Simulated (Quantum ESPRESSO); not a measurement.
# CsBr (Pm-3m): phonons by level of theory

Wanted: the same phonon run on CsBr (Pm-3m) at several levels.

Program: Quantum ESPRESSO 7.5. Level of theory: DFT LDA, scalar-relativistic, plane waves, PseudoDojo norm-conserving pseudopotentials. Results are calculated unless marked as measured.

Most raw output is cut from this account.

The database entry behind the starting cell differs from later determinations by our own check (0.1 to 0.3 % short, probably kX units), so it need not match the best structure at ambient conditions.

## (1) Set-up

It takes space group Pm-3m (No. 221, cubic). The conventional cell has a = 4.286 Å, b = 4.286 Å, c = 4.286 Å, α = 90.00°, β = 90.00°, γ = 90.00°. Nearest to Cs lie 8 Br at 3.71 Å. Nearest to Br lie 8 Cs at 3.71 Å. Farther neighbours and most contacts between anions are not listed.

Structure file:

```cif
data_structure
_symmetry_space_group_name_H-M 'Pm-3m'
_symmetry_Int_Tables_number 221
_cell_length_a 4.2860
_cell_length_b 4.2860
_cell_length_c 4.2860
_cell_angle_alpha 90.000
_cell_angle_beta 90.000
_cell_angle_gamma 90.000
_cell_volume 78.73
loop_
_atom_site_label
_atom_site_type_symbol
_atom_site_symmetry_multiplicity
_atom_site_Wyckoff_symbol
_atom_site_fract_x
_atom_site_fract_y
_atom_site_fract_z
_atom_site_occupancy
Cs1 Cs 1 a 0.00000 0.00000 0.00000 1
Br1 Br 1 b 0.50000 0.50000 0.50000 1
```

## (2) A first look

Before anything dear is run, a loose run with smearing shows whether this is a metal and how far the cell is from rest.

The input, probe.in:

```
&control
   calculation = 'scf'
   prefix = 'x'
   outdir = './tmp'
   pseudo_dir = './pseudo'
   tprnfor = .true.
   tstress = .true.
   verbosity = 'high'
/
&system
   ibrav = 1
   celldm(1) = 8.09936617
   nat = 2
   ntyp = 2
   ecutwfc = 48.0
   occupations = 'smearing'
   smearing = 'gaussian'
   degauss = 0.01
/
&electrons
   conv_thr = 1.0d-07
   mixing_beta = 0.7
   electron_maxstep = 100
/
ATOMIC_SPECIES
 Cs    132.9055  Cs.upf
 Br     79.9040  Br.upf
ATOMIC_POSITIONS crystal
 Cs     0.000000000   0.000000000   0.000000000
 Br     0.500000000   0.500000000   0.500000000
K_POINTS automatic
 4 4 4 0 0 0
```

The run is started by

```bash
> OMP_NUM_THREADS=1 mpirun -n 4 pw.x -nk 4 -in probe.in > probe.out
```

It took 4.1 s on 4 MPI ranks of Intel Xeon at 2.70GHz, shared host.

This step gave:

- volume per atom: 39.37 Å³
- pressure: -1.699 GPa
- gap on the k-mesh: 4.132 eV

A gap of 4.1 eV opens on this mesh, so the crystal is taken as an insulator; the start stands at -1.7 GPa.

## (3) Relaxing the cell and atoms

The relaxation runs at a cutoff a fifth above that of the response, since stress converges more slowly with the basis than frequencies do. Forces and stress are brought to rest with tight thresholds.

The input, relax.in:

```
&control
   calculation = 'vc-relax'
   prefix = 'x'
   outdir = './tmp'
   pseudo_dir = './pseudo'
   tprnfor = .true.
   tstress = .true.
   forc_conv_thr = 2.0d-05
   etot_conv_thr = 1.0d-07
   nstep = 40
/
&system
   ibrav = 1
   celldm(1) = 8.09936617
   nat = 2
   ntyp = 2
   ecutwfc = 58
   occupations = 'fixed'
   nbnd = 10
/
&electrons
   conv_thr = 1.0d-11
   mixing_beta = 0.7
   electron_maxstep = 100
/
&ions
/
&cell
   press_conv_thr = 0.2
/
ATOMIC_SPECIES
 Cs    132.9055  Cs.upf
 Br     79.9040  Br.upf
ATOMIC_POSITIONS crystal
 Cs     0.000000000   0.000000000   0.000000000
 Br     0.500000000   0.500000000   0.500000000
K_POINTS automatic
 6 6 6 0 0 0
```

The run is started by

```bash
> OMP_NUM_THREADS=1 mpirun -n 4 pw.x -nk 4 -in relax.in > relax.out
```

It took 55 s on 4 MPI ranks; 3.7 min of CPU time.

The steps of the relaxation:

```csv
step,energy less that of the first step (eV),largest force (eV/Å),pressure (GPa),volume (Å³)
1,0.0000,0.0000,-1.70,78.73
2,-0.0070,0.0000,-1.59,78.05
3,-0.0165,0.0000,-1.43,77.04
4,-0.0286,0.0000,-1.15,75.54
5,-0.0413,0.0000,-0.67,73.33
6,-0.0466,0.0000,0.11,70.46
7,-0.0467,0.0000,-0.01,70.86
8,-0.0467,0.0000,0.00,70.84
9,-0.0466,0.0000,0.00,70.84
```

```csv
"conventional cell, symmetrised",before,after,change
a (Å),4.286,4.138,-3.5 %
b (Å),4.286,4.138,-3.5 %
c (Å),4.286,4.138,-3.5 %
volume (Å³/atom),39.37,35.42,-10.0 %
```

Final coordinates:

```cif
data_structure
_symmetry_space_group_name_H-M 'P 1'
_symmetry_Int_Tables_number 1
_cell_length_a 4.1376
_cell_length_b 4.1376
_cell_length_c 4.1376
_cell_angle_alpha 90.000
_cell_angle_beta 90.000
_cell_angle_gamma 90.000
_cell_volume 70.84
loop_
_atom_site_label
_atom_site_type_symbol
_atom_site_fract_x
_atom_site_fract_y
_atom_site_fract_z
_atom_site_occupancy
Cs1 Cs 0.00000 0.00000 0.00000 1
Br2 Br 0.50000 0.50000 0.50000 1
```

The last row of the table of steps is pw.x's closing run on a basis chosen anew for the final cell, so its energy can jump.

Numbers from this step:

| Quantity | Value |
| --- | --- |
| volume per atom | 35.42 Å³ |
| pressure | 0.001 GPa |
| gap on the k-mesh | 4.531 eV |

The volume changes by -10.0 % from the cell with which this run began.

## (4) Self-consistent run for the response

Perturbation theory inherits every error of the wavefunctions, so the threshold is set near the limit of the arithmetic. With a gap, occupations are fixed, which also allows the response to an electric field.

The input, scf.in:

```
&control
   calculation = 'scf'
   prefix = 'x'
   outdir = './tmp'
   pseudo_dir = './pseudo'
   tprnfor = .true.
   tstress = .true.
/
&system
   ibrav = 1
   celldm(1) = 7.81897563
   nat = 2
   ntyp = 2
   ecutwfc = 48.0
   occupations = 'fixed'
   nbnd = 10
/
&electrons
   conv_thr = 1.0d-12
   mixing_beta = 0.7
   electron_maxstep = 100
/
ATOMIC_SPECIES
 Cs    132.9055  Cs.upf
 Br     79.9040  Br.upf
ATOMIC_POSITIONS crystal
 Cs     0.000000000   0.000000000   0.000000000
 Br     0.500000000   0.500000000   0.500000000
K_POINTS automatic
 6 6 6 0 0 0
```

The run is started by

```bash
> OMP_NUM_THREADS=1 mpirun -n 4 pw.x -nk 4 -in scf.in > scf.out
```

Run time: 7.1 s. Hardware: 4 MPI ranks.

This step gave:

```yaml
pressure: -0.008 GPa
```

The cell stands at -0.008 GPa, close enough for phonons.

## (5) Linear response at Γ

At q = 0 one unit cell holds all displacements; symmetry groups them into irreducible representations that are solved one by one. The response to a field gives ε∞ and the Born charges, which polar modes need.

The input, ph.in:

```
phonons
&inputph
   prefix = 'x'
   outdir = './tmp'
   fildyn = 'g.dyn'
   tr2_ph = 1.0d-18
   epsil = .true.
/
0.000000000000 0.000000000000 0.000000000000
```

The run is started by

```bash
> OMP_NUM_THREADS=1 mpirun -n 4 ph.x -nk 4 -in ph.in > ph.out
```

Wall time 73 s (4 MPI ranks).

Read from the output:

```
miss of the charge sum rule                                       : 0.004490 e
largest acoustic frequency at the zone centre before the sum rule : 0.46 cm⁻¹
highest optical zone-centre mode (no LO-TO term)                  : 81.71 cm⁻¹
lowest optical zone-centre mode                                   : 81.71 cm⁻¹
mean high-frequency dielectric constant                           : 3.392
largest Born charge in size (third of the trace)                  : 1.335 e
```

Born charge (rows field, columns displacement), before the sum rule (e), principal values of the symmetric part by kind of site:

```csv
atom,atoms with these values,low,middle,high,mean
Cs1,1,1.33,1.33,1.33,1.33
Br2,1,-1.33,-1.33,-1.33,-1.33
```

In full for Cs1:

```
1.33 0.00 0.00
0.00 1.33 0.00
0.00 0.00 1.33
```

High-frequency dielectric tensor:

```
3.39 0.00 0.00
0.00 3.39 0.00
0.00 0.00 3.39
```

The acoustic modes at Γ come out as far as 0.5 cm⁻¹ from zero, where they should vanish, a small numerical error; the Born charges miss their sum rule by 0.0045 e, which is good.

## (6) Zone-centre analysis

A rigid shift of the crystal must cost nothing, but grids and finite bases break this; the acoustic sum rule is imposed before the matrix is diagonalised again. With Born charges the intensities follow, and the static dielectric tensor.

The input, dynmat.in:

```
&input
   fildyn = 'g.dyn'
   asr = 'simple'
   fileig = 'dynmat.eig'
   lperm = .true.
/
```

The run is started by

```bash
> dynmat.x -in dynmat.in > dynmat.out
```

The job ended after 0.74 s (1 thread).

Numbers from this step:

- mean static dielectric constant: 7.094

Unit eigenvectors of the mass-weighted matrix after the sum rule; no LO-TO term. The modes at Γ (shares of kinetic energy by element, %):

```csv
mode,frequency (cm⁻¹),symmetry,Cs %,Br %
1,0.0,acoustic,62,38
2,0.0,acoustic,62,38
3,0.0,acoustic,62,38
4,81.7,T1u,38,62
5,81.7,T1u,38,62
6,81.7,T1u,38,62
```

Displacements in mode 5 (81.7 cm⁻¹), the largest set to 1:
```
Cs1  0.00  0.00 -0.60
Br2  0.00  0.00  1.00
```

Degenerate modes summed, no LO-TO term. Lines of the infrared spectrum (strongest = 100):

```csv
position (cm⁻¹),lines merged,label,"IR intensity, relative"
82,3,T1u,100
```

Static dielectric tensor (ions relaxed, fixed cell):

```
7.09 0.00 0.00
0.00 7.09 0.00
0.00 0.00 7.09
```

The rule moves no optical mode by more than 0.1 cm⁻¹.

## (7) Modes along a direction of q (1 0 0)

A longitudinal polar mode sets up a macroscopic field that stiffens it; the term hangs on the direction from which q goes to zero.

The input, dynmat.in:

```
&input
   fildyn = 'g.dyn'
   asr = 'simple'
   fileig = 'dynmat.eig'
   q(1) = 1.0
   q(2) = 0.0
   q(3) = 0.0
/
```

The run is started by

```bash
> dynmat.x -in dynmat.in > dynmat.out
```

Wall time 0.74 s (1 thread).

This step gave:

- highest mode moved by the LO-TO term: 118.2 cm⁻¹

Zone-centre frequencies as printed; negative means imaginary. Modes:

```csv
mode,frequency (cm⁻¹)
1,0
2,0
3,0
4,81.71
5,81.71
6,118.2
```

The field moves one mode, from 82 to 118 cm⁻¹; the others stay.

## (8) Relaxation, PBE, PseudoDojo NC

Each level has its own equilibrium cell, and frequencies belong to that cell.

The potential files change with the level, under the same file names as before.

This step: DFT PBE, scalar-relativistic, plane waves, PseudoDojo norm-conserving pseudopotentials (Quantum ESPRESSO 7.5).

Edit relax.in of step 3 so:

```diff
@@ -13,6 +13,6 @@
    ibrav = 1
-   celldm(1) = 8.09936617
+   celldm(1) = 7.81897563
    nat = 2
    ntyp = 2
-   ecutwfc = 58
+   ecutwfc = 60
    occupations = 'fixed'
```

The run is started by

```bash
> OMP_NUM_THREADS=1 mpirun -n 4 pw.x -nk 4 -in relax.in > relax.out
```

Run time: 57 s. Hardware: 4 MPI ranks; 3.7 min of CPU time.

Relaxation path:

```csv
step,energy less that of the first step (eV),largest force (eV/Å),pressure (GPa),volume (Å³)
1,0.0000,0.0000,3.36,70.84
2,-0.0239,0.0000,2.91,72.06
3,-0.0466,0.0000,2.45,73.42
4,-0.0741,0.0000,1.82,75.49
5,-0.1023,0.0000,1.04,78.67
6,-0.1190,0.0000,0.17,83.30
7,-0.1196,0.0000,0.02,84.29
8,-0.1196,0.0000,0.00,84.43
9,-0.1196,0.0000,0.00,84.44
10,-0.1198,0.0000,0.00,84.44
```

```csv
"conventional cell, symmetrised",before,after,change
a (Å),4.138,4.387,+6.0 %
b (Å),4.138,4.387,+6.0 %
c (Å),4.138,4.387,+6.0 %
volume (Å³/atom),35.42,42.22,+19.2 %
```

The relaxed structure:

```
CELL_PARAMETERS angstrom
4.38707 0.00000 0.00000
0.00000 4.38707 0.00000
0.00000 0.00000 4.38707
ATOMIC_POSITIONS crystal
Cs 0.00000 0.00000 0.00000
Br 0.50000 0.50000 0.50000
```

This step gave:

```
volume per atom   : 42.22 Å³
pressure          : 0.001 GPa
gap on the k-mesh : 4.259 eV
```

The volume changes by +19.2 % from the cell with which this run began.

## (9) Self-consistent run for the response, PBE, PseudoDojo NC

Edit scf.in of step 4 so:

```diff
@@ -10,6 +10,6 @@
    ibrav = 1
-   celldm(1) = 7.81897563
+   celldm(1) = 8.29035696
    nat = 2
    ntyp = 2
-   ecutwfc = 48.0
+   ecutwfc = 50.0
    occupations = 'fixed'
```

The run is started by

```bash
> OMP_NUM_THREADS=1 mpirun -n 4 pw.x -nk 4 -in scf.in > scf.out
```

Elapsed: 9 s, on 4 MPI ranks; 35 s of CPU time.

This step gave:

```
pressure : -0.001 GPa
```

## (10) Zone-centre response, PBE, PseudoDojo NC

It starts from a fresh copy of the ground state of step 9.

ph.in is that of step 5.

The run is started by

```bash
> OMP_NUM_THREADS=1 mpirun -n 4 ph.x -nk 4 -in ph.in > ph.out
```

Run time: 97 s. Hardware: 4 MPI ranks.

This step gave:

```
miss of the charge sum rule                                       : 0.003460 e
largest acoustic frequency at the zone centre before the sum rule : -2.82 cm⁻¹
highest optical zone-centre mode (no LO-TO term)                  : 55.08 cm⁻¹
lowest optical zone-centre mode                                   : 55.08 cm⁻¹
mean high-frequency dielectric constant                           : 2.939
largest Born charge in size (third of the trace)                  : 1.321 e
```

Born charge (rows field, columns displacement), before the sum rule (e), principal values of the symmetric part by kind of site:

```csv
atom,atoms with these values,low,middle,high,mean
Cs1,1,1.32,1.32,1.32,1.32
Br2,1,-1.32,-1.32,-1.32,-1.32
```

In full for Br2:

```
-1.32  0.00  0.00
 0.00 -1.32  0.00
 0.00  0.00 -1.32
```

The acoustic modes at Γ come out as far as 2.8 cm⁻¹ from zero, where they should vanish, a small numerical error; the Born charges miss their sum rule by 0.0035 e, which is good.

## (11) Modes with the sum rule, PBE, PseudoDojo NC

The input, dynmat.in:

```
&input
   fildyn = 'g.dyn'
   asr = 'simple'
   fileig = 'dynmat.eig'
   lperm = .true.
/
```

The run is started by

```bash
> dynmat.x -in dynmat.in > dynmat.out
```

Elapsed: 0.71 s, on 1 thread.

Read from the output:

| Item | Value |
| --- | --- |
| highest optical zone-centre mode (no LO-TO term) | 55.14 cm⁻¹ |
| lowest optical zone-centre mode | 55.14 cm⁻¹ |
| mean static dielectric constant | 9.620 |

Unit eigenvectors of the mass-weighted matrix after the sum rule; no LO-TO term. The modes at Γ (shares of kinetic energy by element, %):

```csv
mode,frequency (cm⁻¹),symmetry,Cs %,Br %
1,0.0,acoustic,62,38
2,0.0,acoustic,62,38
3,0.0,acoustic,62,38
4,55.1,T1u,38,62
5,55.1,T1u,38,62
6,55.1,T1u,38,62
```

With PBE and PseudoDojo NC the highest optical mode lies at 55 cm⁻¹, -32.5 % from the first level, in a cell 19.2 % larger.

## (12) A frozen mode, PBE, PseudoDojo NC

The atoms are moved along one mode, by 0.015 Å at most in any Cartesian component, and the restoring forces give its frequency without the response code: a check of the response kernel of this functional.

The input, frozen.in:

```
&control
   calculation = 'scf'
   prefix = 'x'
   outdir = './tmp'
   pseudo_dir = './pseudo'
   tprnfor = .true.
/
&system
   ibrav = 1
   celldm(1) = 8.29035696
   nat = 2
   ntyp = 2
   ecutwfc = 50.0
   occupations = 'fixed'
   nbnd = 10
/
&electrons
   conv_thr = 1.0d-11
   mixing_beta = 0.7
   electron_maxstep = 100
/
ATOMIC_SPECIES
 Cs    132.9055  Cs.upf
 Br     79.9040  Br.upf
ATOMIC_POSITIONS crystal
 Cs    -0.002055684   0.000000000   0.000000000
 Br     0.503419140   0.500000000   0.500000000
K_POINTS automatic
 6 6 6 0 0 0
```

The run is started by

```bash
> OMP_NUM_THREADS=1 mpirun -n 4 pw.x -nk 4 -in frozen.in > frozen.out
```

Run time: 15 s. Hardware: 4 MPI ranks; 58 s of CPU time.

This step gave:

| Item | Value |
| --- | --- |
| frequency from the forces | 55.1 cm⁻¹ |
| frequency from linear response | 55.1 cm⁻¹ |

The forces give 55.1 cm⁻¹ against 55.1 cm⁻¹ from linear response after the sum rule.

## (13) Modes along a direction of q (0 0 1)

The input, dynmat.in:

```
&input
   fildyn = 'g.dyn'
   asr = 'simple'
   fileig = 'dynmat.eig'
   q(1) = 0.0
   q(2) = 0.0
   q(3) = 1.0
/
```

The run is started by

```bash
> dynmat.x -in dynmat.in > dynmat.out
```

Elapsed: 0.78 s, on 1 thread.

This step gave:

| Quantity | Value |
| --- | --- |
| highest mode moved by the LO-TO term | 99.75 cm⁻¹ |

Zone-centre frequencies as printed; negative means imaginary. Modes:

```csv
mode,frequency (cm⁻¹)
1,0
2,0
3,0
4,55.14
5,55.14
6,99.75
```

The field moves one mode, from 55 to 100 cm⁻¹; the others stay.

## (14) Relaxing the cell and atoms, PBEsol, PseudoDojo NC

The potential files change with the level, under the same file names as before.

This step: DFT PBEsol, scalar-relativistic, plane waves, PseudoDojo norm-conserving pseudopotentials (Quantum ESPRESSO 7.5).

relax.in is that of step 8.

The run is started by

```bash
> OMP_NUM_THREADS=1 mpirun -n 4 pw.x -nk 4 -in relax.in > relax.out
```

Elapsed: 56 s, on 4 MPI ranks.

Relaxation path:

```csv
step,energy less that of the first step (eV),largest force (eV/Å),pressure (GPa),volume (Å³)
1,0.0000,0.0000,1.41,70.84
2,-0.0042,0.0000,1.24,71.34
3,-0.0083,0.0000,1.07,71.91
4,-0.0133,0.0000,0.83,72.76
5,-0.0186,0.0000,0.49,74.04
6,-0.0218,0.0000,0.04,76.00
7,-0.0218,0.0000,0.00,76.19
8,-0.0218,0.0000,0.00,76.21
9,-0.0219,0.0000,0.00,76.21
```

```csv
"conventional cell, symmetrised",before,after,change
a (Å),4.138,4.240,+2.5 %
b (Å),4.138,4.240,+2.5 %
c (Å),4.138,4.240,+2.5 %
volume (Å³/atom),35.42,38.10,+7.6 %
```

The relaxed structure:

```
Cs Br
1.0
     4.23965    0.00000    0.00000
     0.00000    4.23965    0.00000
     0.00000    0.00000    4.23965
Cs Br
1 1
Direct
  0.00000 0.00000 0.00000
  0.50000 0.50000 0.50000
```

This step gave:

- volume per atom: 38.10 Å³
- pressure: 0 GPa
- gap on the k-mesh: 4.453 eV

The volume changes by +7.6 % from the cell with which this run began.

(Continued in part 2 of 2.)

[Host names and launcher messages were left out of these logs when they were recorded.]

[Logs are printed without paths, hosts, clocks, repeated set-up lines and the standing remarks that a program may print on its own settings, such as how far it seeks lower states.]

[Hosts, paths, dates, database ids (printed as entryN), source tags and the programs' standing remarks are cut or masked in the printed files.]
